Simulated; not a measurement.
## Bi2Se3 (Paraguanajuatite, R-3m): mode 4 Eg against volume, fitted and tested on a withheld row

System: Bi2Se3 (Paraguanajuatite, R-3m), 3 Se and 2 Bi in the cell. From the study “Phonons of Bi2Se3 (Paraguanajuatite, R-3m) against volume”.

Method: DFT PBEsol+D3(BJ), scalar-relativistic, plane waves, PAW; PAW set soft_1. Settings shared by all rows: cutoff 420 eV, 12×12×12 k-mesh, Gaussian occupations. 3 further members of the series met a limit of time or did not converge and are missing. These are harmonic frequencies at zero temperature: anharmonic shifts, linewidths and thermal expansion are left out. Spin-orbit coupling is left out, which can matter for the heavy elements here. The PAW files were made for PBE; the program adapts parts of them to the functional of the run, but their partial waves stay those of PBE, an approximation that was not tested in this session. Only the zone centre was solved, so an instability at another wavevector cannot show here.

Each mode is tracked from rest by its pattern, and modes that stay within 0.3 cm⁻¹ of each other stand once; shape and atoms are relaxed in each cell where symmetry leaves them free; all runs use 12×12×12 k points and Gaussian smearing of 0.1 eV.

Computed values, one withheld:

```
volume (Å³/atom)  mode 4 Eg (cm⁻¹)
          25.018             53.33
           25.55             50.96
          26.082             48.69
          26.614             46.57
          27.147             44.61
          27.679                 ?
```

Fit the rows given and predict the mode 4 Eg at volume = 27.679 Å³/atom.

**Law.** A mode with a constant Grüneisen parameter γ obeys ln ω = const − γ ln V, a straight line in u = ln(V/26.614). In symbols, ln ω = c0 + c1 u, with mode 4 Eg in cm⁻¹.

**Fit.** Least squares on 5 rows: the means are -0.020601 for u and 3.8864 for ln ω; the sums about the means are Sxx = 0.00416797 and Sxy = -0.00912636. So c1 = Sxy/Sxx = -2.1896 and c0 = 3.8864 − c1 × (-0.020601) = 3.8413.

```
volume (Å³/atom)          u    ln ω  computed     fit  computed − fit
          25.018  -0.061842  3.9765     53.33  53.341          -0.011
           25.55    -0.0408  3.9310     50.96  50.939           0.021
          26.082  -0.020192  3.8855     48.69  48.692          -0.002
          26.614          0  3.8410     46.57  46.586          -0.016
          27.147   0.019829  3.7980     44.61  44.607           0.003
```

The slope gives γ = −c1 = 2.19: the frequency falls as the cell expands.

**Prediction.** At volume = 27.679 Å³/atom, u = 0.039237, the fit gives ln ω = 3.7554, so the law predicts 42.751 cm⁻¹. The computed value is 42.90 cm⁻¹, 0.149 above the prediction (0.3 % of it). The row lies beyond the fitted rows, so this is an extrapolation.

So the prediction fails: the law follows the fitted rows but not this one.

Measured cost of this study's runs, whether or not they are used above (PBEsol+D3(BJ), Bi2Se3, 5 atoms, k-mesh 12×12×12, cutoff 420 eV), all on 4 threads of Arm Neoverse V2, shared host:

| run | runs | wall time |
| --- | --- | --- |
| cell relaxation | 8 | 36 s to 2.1 min each |
| DFPT phonons | 6 | 17 to 22 min each |

[Logs are printed without paths, hosts, clocks, repeated set-up lines and the standing remarks that a program may print on its own settings, such as how far it seeks lower states.]

[Hosts, paths, dates, database ids (printed as entryN), source tags and the programs' standing remarks are cut or masked in the printed files.]
